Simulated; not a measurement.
# AgBr: band edges against volume, part 3 of 4

Wanted: the band edges of AgBr over a range of volumes. The cell was relaxed beforehand at this level; its volume lies 8.0 % under that of the starting entry.

DFT LDA, scalar-relativistic, plane waves, PAW.

So far, gap on the ground-state mesh (eV): step 2 (tighter thresholds) 0.382; step 3 (another volume, V/V0 1.06) 0.375; step 5 (curvature at the band edges, V/V0 1.06) 0.375; step 8 (effective masses, V/V0 1.03) 0.376.

The database entry behind the starting cell differs from later determinations by our own check (about 0.6 % short of the room-temperature cell), so it need not match the best structure at ambient conditions.

## 11. Curvature at the band edges, V/V0 0.97

Input file input.yaml:

```yaml
crystal:
  lattice:
    - [0.0, 2.7637006502, 2.7637006502]
    - [2.7637006502, 0.0, 2.7637006502]
    - [2.7637006502, 2.7637006502, 0.0]
  atoms:
    - { symbol: Ag, position: [0.0, 0.0, 0.0] }
    - { symbol: Br, position: [0.5, 0.5, 0.5] }
kpoints:
  mp_grid: { grid: [10, 10, 10] }
hamiltonian:
  xc: lda
scf:
  occupations: { method: gaussian, width: 0.01 }
  n_extra_bands: 8
output:
  eigenvalues: true
  eigenstates:
    kpoints:
      - [0.0, 0.0, 0.0]
      - [0.0, 0.003518853, 0.003518853]
      - [0.003518853, 0.0, 0.003518853]
      - [0.003518853, 0.003518853, 0.0]
      - [0.002488205, 0.002488205, 0.00497641]
      - [-0.002488205, 0.002488205, 0.0]
      - [0.002488205, 0.00497641, 0.002488205]
      - [-0.002488205, 0.0, 0.002488205]
      [... 151 more points cut here ...]
checkpoint:
  read: start.run
  write: ck
  compress: false
  write_wavefunctions: false
  write_every: 100000
```

Started as:

```
dft run input.yaml --threads 4 --pin off --max-ram 8192MiB --backend cpu --events-out ev --progress --plain --runs-dir out
```

Numbers of over 12 decimals in the logs are rounded to 6 here.

The program printed:

```text
[...]
Crystal: 2 atoms, lattice volume = 42.219 Å³
Basis set: ecut = 420 eV, 869 PW (Γ)
Bands: 21, of which v1, the nominal top of the filled ones, is band 13 counted from 1 (12 counted from 0)
Symmetry: 48 space group operations
[...]
k-points: 47 of 1000
[...]
--- Band table (eV; the first three rows and the last of 47) ---
  k-point 0: bands = [... 9 lower, 6.5092, 7.5543, 7.5543, 7.5543, 10.3110, 19.7502, 19.7502, 19.7502, ... 4 higher]
  k-point 1: bands = [... 9 lower, 6.5430, 7.2190, 7.9501, 7.9501, 10.9903, 18.5888, 19.5521, 19.5521, ... 4 higher]
  k-point 2: bands = [... 9 lower, 6.6432, 7.0845, 8.6220, 8.6220, 12.1899, 17.3252, 18.5501, 18.5501, ... 4 higher]
  k-point 46: bands = [... 9 lower, 7.0912, 7.1153, 7.1598, 7.9117, 13.2615, 17.0944, 17.4116, 17.8766, ... 4 higher]
[key lines of the parts left out:]
SCF converged after 2 iterations
Free energy (F): -10152.463377 eV
Fermi energy:    10.114232 eV
```

It took 2 s on 4 threads of Arm Neoverse V1, shared host; peak memory 0.32 GiB; 7.1 s of CPU time.

At V/V0 = 0.97 the gap is 0.39 eV, from L to Γ, against 0.38 eV (L to Γ) at 1.03.

## 12. Another volume, V/V0 0.94

The next volume of the series.

The cell differs from the one that the last finished run ended in (a 3.908 → 3.868 Å, b 3.908 → 3.868 Å, c 3.908 → 3.868 Å).

Input file input.yaml:

```yaml
crystal:
  lattice:
    - [0.0, 2.7349100081, 2.7349100081]
    - [2.7349100081, 0.0, 2.7349100081]
    - [2.7349100081, 2.7349100081, 0.0]
  atoms:
    - { symbol: Ag, position: [0.0, 0.0, 0.0] }
    - { symbol: Br, position: [0.5, 0.5, 0.5] }
kpoints:
  mp_grid: { grid: [10, 10, 10] }
hamiltonian:
  xc: lda
scf:
  occupations: { method: gaussian, width: 0.02 }
output:
  forces: true
  stress: true
  eigenvalues: true
```

The program printed:

```text
[...]
Crystal: 2 atoms, lattice volume = 40.913 Å³
Basis set: ecut = 420 eV, 821 PW (Γ)
Bands: 17, of which v1, the nominal top of the filled ones, is band 13 counted from 1 (12 counted from 0)
Symmetry: 48 space group operations
[...]
k-points: 47 of 1000
[...]
--- Band table (eV; the first three rows and the last of 47) ---
  k-point 0: bands = [... 9 lower, 6.9431, 8.0374, 8.0374, 8.0374, 10.9392, 20.3529, 20.3529, 20.3529]
  k-point 1: bands = [... 9 lower, 6.9775, 7.6978, 8.4519, 8.4519, 11.6319, 19.1602, 20.1604, 20.1604]
  k-point 2: bands = [... 9 lower, 7.0852, 7.5575, 9.1574, 9.1574, 12.8502, 17.9057, 19.1573, 19.1573]
  k-point 46: bands = [... 9 lower, 7.5569, 7.6094, 7.6347, 8.4033, 13.8965, 17.6766, 18.0606, 18.5110]
[key lines of the parts left out:]
SCF converged after 6 iterations
Free energy (F): -10152.436381 eV
Fermi energy:    10.734090 eV
P = ⅓ Tr σ = 4.6107 GPa (46.107 kbar)
```

It took 0.75 s on 4 threads; peak memory 0.31 GiB; 2.3 s of CPU time.

The run ends at a pressure of 4.61 GPa.

## 13. Band mesh and path, band mesh 16×16×16, V/V0 0.94

input.yaml, the sections that differ from step 12:

```yaml
kpoints:
  mp_grid: { grid: [10, 10, 10] }
  band_path:
    path:
      - [[0.0, 0.0, 0.0], [0.5, 0.0, 0.5], [0.625, 0.25, 0.625]]
      - [[0.375, 0.375, 0.75], [0.0, 0.0, 0.0], [0.5, 0.5, 0.5], [0.5, 0.25, 0.75], [0.5, 0.0, 0.5]]
    npoints: 8
scf:
  occupations: { method: gaussian, width: 0.01 }
  n_extra_bands: 8
output:
  eigenvalues: true
  boltztrap: { nscf_kmesh: [16, 16, 16] }
checkpoint:
  read: start.run
  write: ck
  compress: false
  write_wavefunctions: false
  write_every: 100000
# crystal, hamiltonian: as in step 12
```

The program printed:

```text
[...]
Crystal: 2 atoms, lattice volume = 40.913 Å³
Basis set: ecut = 420 eV, 821 PW (Γ)
Bands: 21, of which v1, the nominal top of the filled ones, is band 13 counted from 1 (12 counted from 0)
Symmetry: 48 space group operations
[...]
k-points: 47 of 1000
[...]
--- Band table (eV; the first three rows and the last of 47) ---
  k-point 0: bands = [... 9 lower, 6.9430, 8.0374, 8.0374, 8.0374, 10.9392, 20.3529, 20.3529, 20.3529, ... 4 higher]
  k-point 1: bands = [... 9 lower, 6.9774, 7.6978, 8.4519, 8.4519, 11.6319, 19.1602, 20.1604, 20.1604, ... 4 higher]
  k-point 2: bands = [... 9 lower, 7.0851, 7.5574, 9.1573, 9.1573, 12.8501, 17.9057, 19.1573, 19.1573, ... 4 higher]
  k-point 46: bands = [... 9 lower, 7.5568, 7.6094, 7.6346, 8.4033, 13.8965, 17.6766, 18.0606, 18.5110, ... 4 higher]
[key lines of the parts left out:]
SCF converged after 2 iterations
Free energy (F): -10152.436381 eV
Fermi energy:    10.733310 eV
```

Elapsed: 2 s, on 4 threads; peak memory 0.31 GiB.

## 14. Effective masses, V/V0 0.94

input.yaml, the sections that differ from step 13:

```yaml
kpoints:
  mp_grid: { grid: [10, 10, 10] }
output:
  eigenvalues: true
  eigenstates:
    kpoints:
      - [0.0, 0.0, 0.0]
      - [0.0, 0.003482196, 0.003482196]
      - [0.003482196, 0.0, 0.003482196]
      - [0.003482196, 0.003482196, 0.0]
      - [0.002462284, 0.002462284, 0.004924568]
      - [-0.002462284, 0.002462284, 0.0]
      - [0.002462284, 0.004924568, 0.002462284]
      - [-0.002462284, 0.0, 0.002462284]
      [... 151 more points cut here ...]
# crystal, hamiltonian, scf, checkpoint: as in step 13
```

The program printed:

```text
[...]
Crystal: 2 atoms, lattice volume = 40.913 Å³
Basis set: ecut = 420 eV, 821 PW (Γ)
Bands: 21, of which v1, the nominal top of the filled ones, is band 13 counted from 1 (12 counted from 0)
Symmetry: 48 space group operations
[...]
k-points: 47 of 1000
[...]
--- Band table (eV; the first three rows and the last of 47) ---
  k-point 0: bands = [... 9 lower, 6.9430, 8.0374, 8.0374, 8.0374, 10.9392, 20.3529, 20.3529, 20.3529, ... 4 higher]
  k-point 1: bands = [... 9 lower, 6.9774, 7.6978, 8.4519, 8.4519, 11.6319, 19.1602, 20.1604, 20.1604, ... 4 higher]
  k-point 2: bands = [... 9 lower, 7.0851, 7.5574, 9.1573, 9.1573, 12.8501, 17.9057, 19.1573, 19.1573, ... 4 higher]
  k-point 46: bands = [... 9 lower, 7.5568, 7.6094, 7.6346, 8.4033, 13.8965, 17.6766, 18.0606, 18.5110, ... 4 higher]
[key lines of the parts left out:]
SCF converged after 2 iterations
Free energy (F): -10152.436381 eV
Fermi energy:    10.733310 eV
```

It took 2 s on 4 threads; peak memory 0.32 GiB; 6.9 s of CPU time.

Principal masses from central differences at 0.008 and 0.03 1/Å; none where several bands meet, where no mass tensor could be fitted or where the gap at the point is too small for a parabola. Band extrema:

```
      band  point  k1    k2    k3  valleys in the zone  degeneracy  E - E_VBM (eV)  direct gap there (eV)  m1 (m_e)  m2 (m_e)  m3 (m_e)  DOS mass of one valley (m_e)  conductivity mass (m_e)  non-parabolicity (1/eV)
conduction      Γ   0     0     0                    1           1          0.4122                  2.902     0.176     0.176     0.176                         0.176                    0.176                        -
conduction      X   0  -0.5  -0.5                    3           1           1.007                  3.772     0.277     0.277     0.461                         0.329                     0.32                        -
   valence      L   0     0  -0.5                    4           2               0                   3.06         -         -         -                             -                        -                        -
```

At V/V0 = 0.94 the gap is 0.41 eV, from L to Γ, against 0.39 eV (L to Γ) at 0.97.

## 15. Another volume, V/V0 0.9

The next volume of the series.

The cell differs from the one that the last finished run ended in (a 3.868 → 3.812 Å, b 3.868 → 3.812 Å, c 3.868 → 3.812 Å).

Input file input.yaml:

```yaml
crystal:
  lattice:
    - [0.0, 2.6955533129, 2.6955533129]
    - [2.6955533129, 0.0, 2.6955533129]
    - [2.6955533129, 2.6955533129, 0.0]
  atoms:
    - { symbol: Ag, position: [0.0, 0.0, 0.0] }
    - { symbol: Br, position: [0.5, 0.5, 0.5] }
kpoints:
  mp_grid: { grid: [10, 10, 10] }
hamiltonian:
  xc: lda
scf:
  occupations: { method: gaussian, width: 0.02 }
output:
  forces: true
  stress: true
  eigenvalues: true
```

The program printed:

```text
[...]
Crystal: 2 atoms, lattice volume = 39.172 Å³
Basis set: ecut = 420 eV, 749 PW (Γ)
Bands: 17, of which v1, the nominal top of the filled ones, is band 13 counted from 1 (12 counted from 0)
Symmetry: 48 space group operations
[...]
k-points: 47 of 1000
[...]
--- Band table (eV; the first three rows and the last of 47) ---
  k-point 0: bands = [... 9 lower, 7.5603, 8.7344, 8.7344, 8.7344, 11.8538, 21.2199, 21.2199, 21.2199]
  k-point 1: bands = [... 9 lower, 7.5952, 8.3876, 9.1740, 9.1740, 12.5642, 19.9763, 21.0329, 21.0329]
  k-point 2: bands = [... 9 lower, 7.7139, 8.2356, 9.9271, 9.9271, 13.8054, 18.7370, 20.0275, 20.0276]
  k-point 46: bands = [... 9 lower, 8.2229, 8.3132, 8.3181, 9.1066, 14.8103, 18.5102, 18.9955, 19.4161]
[key lines of the parts left out:]
SCF converged after 6 iterations
Free energy (F): -10152.364482 eV
Fermi energy:    11.630657 eV
P = ⅓ Tr σ = 8.7990 GPa (87.990 kbar)
```

Run time: 0.73 s. Hardware: 4 threads; peak memory 0.31 GiB; 2.2 s of CPU time.

The run ends at a pressure of 8.80 GPa.

## 16. Band mesh and path, band mesh 16×16×16, V/V0 0.9

input.yaml, the sections that differ from step 15:

```yaml
kpoints:
  mp_grid: { grid: [10, 10, 10] }
  band_path:
    path:
      - [[0.0, 0.0, 0.0], [0.5, 0.0, 0.5], [0.625, 0.25, 0.625]]
      - [[0.375, 0.375, 0.75], [0.0, 0.0, 0.0], [0.5, 0.5, 0.5], [0.5, 0.25, 0.75], [0.5, 0.0, 0.5]]
    npoints: 8
scf:
  occupations: { method: gaussian, width: 0.01 }
  n_extra_bands: 8
output:
  eigenvalues: true
  boltztrap: { nscf_kmesh: [16, 16, 16] }
checkpoint:
  read: start.run
  write: ck
  compress: false
  write_wavefunctions: false
  write_every: 100000
# crystal, hamiltonian: as in step 15
```

The program printed:

```text
[...]
Crystal: 2 atoms, lattice volume = 39.172 Å³
Basis set: ecut = 420 eV, 749 PW (Γ)
Bands: 21, of which v1, the nominal top of the filled ones, is band 13 counted from 1 (12 counted from 0)
Symmetry: 48 space group operations
[...]
k-points: 47 of 1000
[...]
--- Band table (eV; the first three rows and the last of 47) ---
  k-point 0: bands = [... 9 lower, 7.5602, 8.7344, 8.7344, 8.7344, 11.8538, 21.2199, 21.2199, 21.2199, ... 4 higher]
  k-point 1: bands = [... 9 lower, 7.5951, 8.3876, 9.1740, 9.1740, 12.5642, 19.9763, 21.0329, 21.0329, ... 4 higher]
  k-point 2: bands = [... 9 lower, 7.7139, 8.2356, 9.9271, 9.9271, 13.8053, 18.7370, 20.0275, 20.0275, ... 4 higher]
  k-point 46: bands = [... 9 lower, 8.2229, 8.3131, 8.3180, 9.1065, 14.8103, 18.5102, 18.9954, 19.4161, ... 4 higher]
[key lines of the parts left out:]
SCF converged after 2 iterations
Free energy (F): -10152.364482 eV
Fermi energy:    11.629937 eV
```

Run time: 2 s. Hardware: 4 threads; peak memory 0.31 GiB; 6.8 s of CPU time.

Electronic bands along the path, in eV, zero at the Fermi level of the run; v1 is the highest filled band, c1 the lowest empty one:

```
    point     v4     v3     v2     v1    c1    c2
        Γ  -4.07  -2.90  -2.90  -2.90  0.22  9.59
  halfway  -3.94  -2.75  -2.75  -2.43  3.22  6.30
        X  -3.82  -3.42  -3.42  -3.14  0.67  6.38
  halfway  -3.44  -3.36  -3.02  -3.01  1.21  6.42
        U  -3.50  -3.20  -2.93  -1.97  2.35  6.40
jump to K  -3.50  -3.20  -2.93  -1.97  2.35  6.40
  halfway  -3.69  -3.02  -2.65  -0.54  3.74  6.09
        Γ  -4.07  -2.90  -2.90  -2.90  0.22  9.59
  halfway  -3.84  -3.37  -1.33  -1.33  2.66  6.75
        L  -3.58  -3.12  -0.22  -0.22  2.69  5.94
  halfway  -3.58  -3.20  -1.88  -1.18  4.28  4.52
        W  -3.33  -3.33  -3.31  -2.49  3.69  6.75
  halfway  -3.42  -3.36  -3.34  -2.72  1.80  6.53
        X  -3.82  -3.42  -3.42  -3.14  0.67  6.38
```

The electronic bands as a text plot (rows in eV, shown from -7.3 to 4.5 only):

```
    4.3 |                     ++                      +
    3.8 |                   ++  +                    + ++++
    3.3 |     ++           +                        +      +
    2.8 |    +                   ++         ++++++++        +
    2.3 |       ++        +
    1.8 |  ++            +         ++      +                 +
    1.3 |         +    ++                ++                   +
    0.8 | +        ++++              +                         ++
    0.3 |+                            +++
   -0.2 |                     **                ****
   -0.7 |                   **  *            ***    **
   -1.2 |                  *     **         *        **
   -1.7 |                          **      *          **
   -2.1 |                **              **            ***
   -2.6 | *********     *   **********  *               * *****
   -3.1 |*      *************************** *********************
   -3.6 |         *****************        **********************
   -4.1 |*****************       ***********                   **
   -4.6 | *   **********         *****   **                    **
   -5.1 |  **          ****   *******      **                **
   -5.6 |    *           * ********         *****************
   -6.1 |     **   ********     *                       *** *****
   -6.6 |       ***        *****             **       **
   -7.1 |                                      *******
         Γ           X  U|K            Γ         L        W     X
```

On this path the gap is indirect, 0.45 eV, with the valence top at L and the conduction bottom at Γ. The least direct gap is 2.91 eV.

## 17. Curvature at the band edges, V/V0 0.9

input.yaml, the sections that differ from step 16:

```yaml
kpoints:
  mp_grid: { grid: [10, 10, 10] }
output:
  eigenvalues: true
  eigenstates:
    kpoints:
      - [0.0, 0.0, 0.0]
      - [0.0, 0.003432085, 0.003432085]
      - [0.003432085, 0.0, 0.003432085]
      - [0.003432085, 0.003432085, 0.0]
      - [0.002426851, 0.002426851, 0.004853701]
      - [-0.002426851, 0.002426851, 0.0]
      - [0.002426851, 0.004853701, 0.002426851]
      - [-0.002426851, 0.0, 0.002426851]
      [... 151 more points cut here ...]
# crystal, hamiltonian, scf, checkpoint: as in step 16
```

The program printed:

```text
[...]
Crystal: 2 atoms, lattice volume = 39.172 Å³
Basis set: ecut = 420 eV, 749 PW (Γ)
Bands: 21, of which v1, the nominal top of the filled ones, is band 13 counted from 1 (12 counted from 0)
Symmetry: 48 space group operations
[...]
k-points: 47 of 1000
[...]
--- Band table (eV; the first three rows and the last of 47) ---
  k-point 0: bands = [... 9 lower, 7.5602, 8.7344, 8.7344, 8.7344, 11.8538, 21.2199, 21.2199, 21.2199, ... 4 higher]
  k-point 1: bands = [... 9 lower, 7.5951, 8.3876, 9.1740, 9.1740, 12.5642, 19.9763, 21.0329, 21.0329, ... 4 higher]
  k-point 2: bands = [... 9 lower, 7.7139, 8.2356, 9.9271, 9.9271, 13.8053, 18.7370, 20.0275, 20.0275, ... 4 higher]
  k-point 46: bands = [... 9 lower, 8.2229, 8.3131, 8.3180, 9.1065, 14.8103, 18.5102, 18.9954, 19.4161, ... 4 higher]
[key lines of the parts left out:]
SCF converged after 2 iterations
Free energy (F): -10152.364482 eV
Fermi energy:    11.629937 eV
```

Elapsed: 1.9 s, on 4 threads; peak memory 0.31 GiB.

Principal masses from central differences at 0.008 and 0.03 1/Å; none where several bands meet, where no mass tensor could be fitted or where the gap at the point is too small for a parabola. Band extrema:

```
      band  point  k1    k2    k3  valleys in the zone  degeneracy  E - E_VBM (eV)  direct gap there (eV)  m1 (m_e)  m2 (m_e)  m3 (m_e)  DOS mass of one valley (m_e)  conductivity mass (m_e)  non-parabolicity (1/eV)
conduction      Γ   0     0     0                    1           1          0.4481                  3.119     0.177     0.177     0.177                         0.177                    0.177                        -
conduction      X   0  -0.5  -0.5                    3           1          0.8934                  3.805      0.27      0.27     0.467                         0.324                    0.314                        -
   valence      L   0     0  -0.5                    4           2               0                  2.909         -         -         -                             -                        -                        -
```

At V/V0 = 0.9 the gap is 0.45 eV, from L to Γ, against 0.41 eV (L to Γ) at 0.94.

## 18. Another volume, V/V0 0.85

The next volume of the series.

The cell differs from the one that the last finished run ended in (a 3.812 → 3.740 Å, b 3.812 → 3.740 Å, c 3.812 → 3.740 Å).

Input file input.yaml:

```yaml
crystal:
  lattice:
    - [0.0, 2.6446816254, 2.6446816254]
    - [2.6446816254, 0.0, 2.6446816254]
    - [2.6446816254, 2.6446816254, 0.0]
  atoms:
    - { symbol: Ag, position: [0.0, 0.0, 0.0] }
    - { symbol: Br, position: [0.5, 0.5, 0.5] }
kpoints:
  mp_grid: { grid: [10, 10, 10] }
hamiltonian:
  xc: lda
scf:
  occupations: { method: gaussian, width: 0.02 }
output:
  forces: true
  stress: true
  eigenvalues: true
```

The program printed:

```text
[...]
Crystal: 2 atoms, lattice volume = 36.996 Å³
Basis set: ecut = 420 eV, 725 PW (Γ)
Bands: 17, of which v1, the nominal top of the filled ones, is band 13 counted from 1 (12 counted from 0)
Symmetry: 48 space group operations
[...]
k-points: 47 of 1000
[...]
--- Band table (eV; the first three rows and the last of 47) ---
  k-point 0: bands = [... 9 lower, 8.4025, 9.7024, 9.7024, 9.7024, 13.1398, 22.4198, 22.4198, 22.4198]
  k-point 1: bands = [... 9 lower, 8.4372, 9.3444, 10.1740, 10.1740, 13.8717, 21.0948, 22.2363, 22.2363]
  k-point 2: bands = [... 9 lower, 8.5718, 9.1710, 10.9918, 10.9918, 15.1364, 19.8811, 21.2262, 21.2262]
  k-point 46: bands = [... 9 lower, 9.1403, 9.2443, 9.2957, 10.0732, 16.0757, 19.6570, 20.2922, 20.6548]
[key lines of the parts left out:]
SCF converged after 6 iterations
Free energy (F): -10152.200184 eV
Fermi energy:    12.882626 eV
P = ⅓ Tr σ = 15.7587 GPa (157.587 kbar)
```

The job ended after 0.74 s (4 threads; peak memory 0.31 GiB; 2.2 s of CPU time).

The run ends at a pressure of 15.76 GPa.

[end of part 3 of 4]

[Launcher and loader lines and one remark on files are left out of these logs.]

[Logs are printed without paths, hosts, clocks, repeated set-up lines and the standing remarks that a program may print on its own settings, such as how far it seeks lower states.]

[Hosts, paths, dates, database ids (printed as entryN), source tags and the programs' standing remarks are cut or masked in the printed files.]
